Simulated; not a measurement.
**GdCd2: which magnetic order is lowest**

Wanted: the moments of GdCd2 and the energy of each order that was tried.

Main program and level: unnamed code; PBEsol with U = 6 eV on Gd f; plane-wave spin-polarised DFT, collinear, default PAW files, self-consistent single point.

Report form: the programs' logs are mostly left out.

**1. The starting structure**

Symmetry: P6/mmm, No. 191, hexagonal system. The conventional cell has a = 4.965 Å, b = 4.965 Å, c = 3.481 Å, α = 90.00°, β = 90.00°, γ = 120.00°. Nearest to Gd lie 12 Cd at 3.35 Å and 2 Gd at 3.48 Å. Cd has 3 Cd at 2.87 Å and 6 Gd at 3.35 Å nearest. Farther neighbours are not listed.

**2. Order 1, typed as ferro +**

The first start has every moment pointing the same way.

Contents of input.yaml:

```yaml
crystal:
  lattice:
    - [4.9646396048, 0.0, 0.0]
    - [-2.4823198024, 4.2995040184, 0.0]
    - [0.0, 0.0, 3.4808024]
  atoms:
    - { symbol: Gd, position: [0.0, 0.0, 0.0], spin: 7.0 }
    - { symbol: Cd, position: [0.66666667, 0.33333333, 0.5] }
    - { symbol: Cd, position: [0.33333333, 0.66666667, 0.5] }
magnetization:
  spin_polarized: true
kpoints:
  mp_grid: { grid: [10, 10, 12] }
hamiltonian:
  xc: pbesol
  hubbard:
    sites: [{ species: Gd, l: f, u_eff: 6.0 }]
    projectors: ortho-atomic
scf:
  occupations: { method: fermi_dirac, width: 0.1 }
  lower_state_search: "off"
checkpoint:
  write: ground.run
  compress: false
  write_wavefunctions: false
  write_every: 100000
output:
  write_density: true
  write_potential: true
  elf: true
  volumetric_format: npy
```

The run is started by

```console
$ dft run input.yaml --threads 4 --pin off --max-ram 8192MiB --backend cpu --events-out ev --progress --plain --runs-dir out
```

Run time: 15 s. Hardware: 4 threads of Arm Neoverse V1, shared host; peak memory 0.73 GiB.

Site moment by atom:

| atom | site moment (μB) |
| --- | --- |
| Gd1 | 7.32 |
| Cd2 | 0.01 |
| Cd3 | 0.01 |

The run ends ferromagnetic, with moments up to 7.32 μB.

Spin density in the ab plane at fractional z = 0.500, with atoms of Cd within 0.2 Å of it.

Ten even steps from '0' (-0.002 e/Å³) to '9' (0.059 e/Å³), each cell a mean:
```
86420000012479
64210000012467
32100000012344
11001110012222
00011100001111
00011000000000
00000000000000
00000000001000
00000000011000
12221000111000
33332000110012
56532000000124
88632000001246
98531000001368
```
Columns run along a (5.0 Å), rows up along b (5.0 Å). Atoms in or near the plane, at fractional coordinates: Cd at (0.67, 0.33), Cd at (0.33, 0.67).

Valence density in the ab plane at fractional z = 0.500, with atoms of Cd within 0.2 Å of it. It is the smooth field of the valence electrons, not physical close to the nuclei.

Values in e/Å³, 14 rows by 14 columns, each cell a mean:
```
 0  0  0  0  0  0  0  0  0  0  0  0  0  0
 0  0  0  0  0  1  1  1  0  0  0  0  0  0
 0  0  0  1  3  6  5  2  0  0  0  0  0  0
 0  0  1  4 12 17 10  2  0  0  0  0  0  0
 0  0  2  9 23 20  7  1  0  0  0  0  0  0
 0  1  3 10 15  8  2  0  0  0  0  0  0  0
 0  1  2  4  4  2  0  0  0  1  2  2  1  0
 0  0  1  1  1  0  0  0  2  7 10  5  1  0
 0  0  0  0  0  0  0  2  8 20 17  6  1  0
 0  0  0  0  0  0  1  4 15 23 12  3  0  0
 0  0  0  0  0  0  1  4 10  9  4  1  0  0
 0  0  0  0  0  0  1  2  3  2  1  0  0  0
 0  0  0  0  0  0  0  1  1  0  0  0  0  0
 0  0  0  0  0  0  0  0  0  0  0  0  0  0
```
Columns run along a (5.0 Å), rows up along b (5.0 Å). Atoms in or near the plane, at fractional coordinates: Cd at (0.67, 0.33), Cd at (0.33, 0.67).

ELF in the ab plane at fractional z = 0.500, with atoms of Cd within 0.2 Å of it. It is the smooth field of the valence electrons, not physical close to the nuclei.

Ten even steps from '_' (0.20) to '@' (0.86), each cell a mean:
```
__..::::..________::--::____
..::::..__....____..::::..__
::::....::====::__..::::::::
--..__--**%%++::__::--::::--
::__::++@@@@==..__::::....::
..__::**##++::__..__________
____::----..______..::::____
..____..________::==++==..__
::..____....__..++@@%%==..__
--::::::--..__--##@@**::__..
::::::--::__..--**++--....::
......::::____::::::__..::::
____..::::..________..::::..
____..::--::..__..::--::..__
```
Columns run along a (5.0 Å), rows up along b (5.0 Å). Atoms in or near the plane, at fractional coordinates: Cd at (0.67, 0.33), Cd at (0.33, 0.67).

**3. Order 2, typed as antiferro q=(0,0,1/2) +−**

Wavevectors q are in fractions of the reciprocal vectors of the first cell as typed.

Now an order with opposed moments, at the same cutoff and smearing.

The cell is doubled to 6 atoms to hold this order.

input.yaml, the sections that differ from step 2:

```yaml
crystal:
  lattice:
    - [4.9646396048, 0.0, 0.0]
    - [-2.4823198024, 4.2995040184, 0.0]
    - [0.0, 0.0, 6.9616048]
  atoms:
    - { symbol: Gd, position: [0.0, 0.0, 0.0], spin: 7.0 }
    - { symbol: Gd, position: [0.0, 0.0, 0.5], spin: -7.0 }
    - { symbol: Cd, position: [0.66666667, 0.33333333, 0.25] }
    - { symbol: Cd, position: [0.66666667, 0.33333333, 0.75] }
    - { symbol: Cd, position: [0.33333333, 0.66666667, 0.25] }
    - { symbol: Cd, position: [0.33333333, 0.66666667, 0.75] }
kpoints:
  mp_grid: { grid: [10, 10, 6] }
# magnetization, hamiltonian, scf, checkpoint: as in step 2
# output: removed
```

Wall time 18 s (4 threads); peak memory 1.3 GiB.

Site moment by atom:

| atom | site moment (μB) |
| --- | --- |
| Gd1 | 7.19 |
| Gd2 | -7.19 |
| Cd3 | 0.00 |
| Cd4 | 0.00 |
| Cd5 | 0.00 |
| Cd6 | 0.00 |

The run ends antiferromagnetic, with moments up to 7.19 μB, 14.9 meV an atom above the first run in free energy.

**4. Run 3 (antiferro q=(0,1/2,1/2) +−)**

The density is converged from the given moments; the state reached depends on that start.

The cell is doubled to 6 atoms to hold this order.

This run holds the same structure in another cell (b 4.965 → 9.929 Å, c 6.962 → 6.063 Å, α 90.0 → 35.0°, β 90.0 → 114.2°).

input.yaml, the sections that differ from step 3:

```yaml
crystal:
  lattice:
    - [4.9646396048, 0.0, 0.0]
    - [-4.9646396048, 8.5990080368, 0.0]
    - [-2.4823198024, 4.2995040184, 3.4808024]
  atoms:
    - { symbol: Gd, position: [0.0, 0.0, 0.0], spin: 7.0 }
    - { symbol: Gd, position: [0.0, 0.5, 0.0], spin: -7.0 }
    - { symbol: Cd, position: [0.66666667, 0.916666665, 0.5] }
    - { symbol: Cd, position: [0.66666667, 0.416666665, 0.5] }
    - { symbol: Cd, position: [0.33333333, 0.083333335, 0.5] }
    - { symbol: Cd, position: [0.33333333, 0.583333335, 0.5] }
kpoints:
  mp_grid: { grid: [11, 11, 11] }
# magnetization, hamiltonian, scf, checkpoint: as in step 3
```

Elapsed: 69 s, on 4 threads; peak memory 3.4 GiB.

Site moment by atom:

| atom | site moment (μB) |
| --- | --- |
| Gd1 | 7.21 |
| Gd2 | -7.21 |
| Cd3 | 0.00 |
| Cd4 | 0.00 |
| Cd5 | 0.00 |
| Cd6 | 0.00 |

The run ends antiferromagnetic, with moments up to 7.21 μB, 12.5 meV an atom above the first run in free energy.

**5. Order 4, typed as antiferro q=(0,1/2,0) +−**

A self-consistent run from these starting moments shows which magnetic state they lead to.

This order needs a doubled cell of 6 atoms.

This run holds the same structure in another cell (c 6.063 → 3.481 Å, α 35.0 → 90.0°, β 114.2 → 90.0°).

input.yaml, the sections that differ from step 4:

```yaml
crystal:
  lattice:
    - [4.9646396048, 0.0, 0.0]
    - [-4.9646396048, 8.5990080368, 0.0]
    - [0.0, 0.0, 3.4808024]
  atoms:
    - { symbol: Gd, position: [0.0, 0.0, 0.0], spin: 7.0 }
    - { symbol: Gd, position: [0.0, 0.5, 0.0], spin: -7.0 }
    - { symbol: Cd, position: [0.66666667, 0.166666665, 0.5] }
    - { symbol: Cd, position: [0.66666667, 0.666666665, 0.5] }
    - { symbol: Cd, position: [0.33333333, 0.333333335, 0.5] }
    - { symbol: Cd, position: [0.33333333, 0.833333335, 0.5] }
kpoints:
  mp_grid: { grid: [10, 5, 12] }
# magnetization, hamiltonian, scf, checkpoint: as in step 4
```

Elapsed: 48 s, on 4 threads; peak memory 2.2 GiB; 3.1 min of CPU time.

The run ends antiferromagnetic, with moments up to 7.31 μB, 3.01 meV an atom above the first run in free energy.

**6. Energies of the orders**

Lowest of the starts tried; no proof of the ground state. Ranking, by row:

| typed order | final state | order kept | energy over the lowest (meV an atom) | energy (meV a magnetic atom) | largest moment (μB) | net moment (μB a cell) | atoms |
| --- | --- | --- | --- | --- | --- | --- | --- |
| ferro + | ferromagnetic | yes | 0 | 0 | 7.322 | 7.658 | 3 |
| antiferro q=(0,1/2,0) +- | antiferromagnetic | yes | 3.008 | 9.023 | 7.31 | 0 | 6 |
| antiferro q=(0,1/2,1/2) +- | antiferromagnetic | yes | 12.51 | 37.53 | 7.211 | 0 | 6 |
| antiferro q=(0,0,1/2) +- | antiferromagnetic | yes | 14.89 | 44.66 | 7.188 | 0 | 6 |

**7. Check by the couplings**

Couplings from a run on the lowest state (constrained moments), the nearest shells, then any above a tenth of the largest J:

| pair | distance (Å) | mean J (meV) | range within the shell (meV) |
| --- | --- | --- | --- |
| Gd–Gd | 3.48 | 7.14 | 0 |
| Gd–Gd | 4.96 | 0.306 | 0 |
| Gd–Gd | 6.06 | 0.480 | 0 |
| Gd–Gd | 6.96 | -0.600 | 0 |
| Gd–Gd | 8.55 | 0.0877 | 0 |
| Gd–Gd | 8.60 | -0.407 | 0 |
| Gd–Gd | 9.28 | 0.0636 | 0 |
| Gd–Gd | 9.93 | -0.160 | 0 |

With E = −Σ J e·e over ordered pairs, summed pair by pair out to 11.06 Å, the orders cost (meV a magnetic atom):

| typed order | self-consistent | from the couplings |
| --- | --- | --- |
| ferro + | 0.0 | 0.0 |
| antiferro q=(0,1/2,0) +- | 9.0 | 10.3 |
| antiferro q=(0,1/2,1/2) +- | 37.5 | 30.9 |
| antiferro q=(0,0,1/2) +- | 44.7 | 38.0 |

**8. Outcome**

```json
{"lowest state found": "ferromagnetic (typed ferro +)", "largest site moment in that state": "7.32 μB", "net moment a cell in that state": "7.66 μB", "next state": "antiferromagnetic, 9.02 meV a magnetic atom higher"}
```

In words: Of the runs that finished, the ferromagnetic state from the start «ferro +» lies lowest, with moments up to 7.32 μB, 9.0 meV a magnetic atom below the next, an antiferromagnetic state. The moments on Gd change by no more than 2 % between the orders, so they keep their size. The couplings rank the orders as the self-consistent runs do; the largest miss is 6.67 meV, on an order at 44.7 meV.

**Limits.** The k meshes of the cells are not all equivalent, which blurs small differences. Only free energies at a smearing of 0.1 eV are compared; with states at the Fermi level the differences shift at zero width. Only 4 distinct end states were reached, which is no proof of the ground state: further patterns and wavevectors are not in the ranking. The cell is a computed entry of a database, at its computed volume; whether it is the phase that this substance takes at low temperature was not checked, so the results belong to this structure alone. The program's own search for lower states was off in the run that this rests on. The 4f shell is half filled, so it carries no orbital moment to first order.

[Logs and program files are shortened in this print: banners, set-up blocks, solver, clock and traceback lines can be left out without a mark of their own.]

[Logs are printed without paths, hosts, clocks, repeated set-up lines and the standing remarks that a program may print on its own settings, such as how far it seeks lower states.]

[Hosts, paths, dates, database ids (printed as entryN), source tags and the programs' standing remarks are cut or masked in the printed files.]

[Where a cell is said to come from a database of computed structures, the database is the Materials Project.]
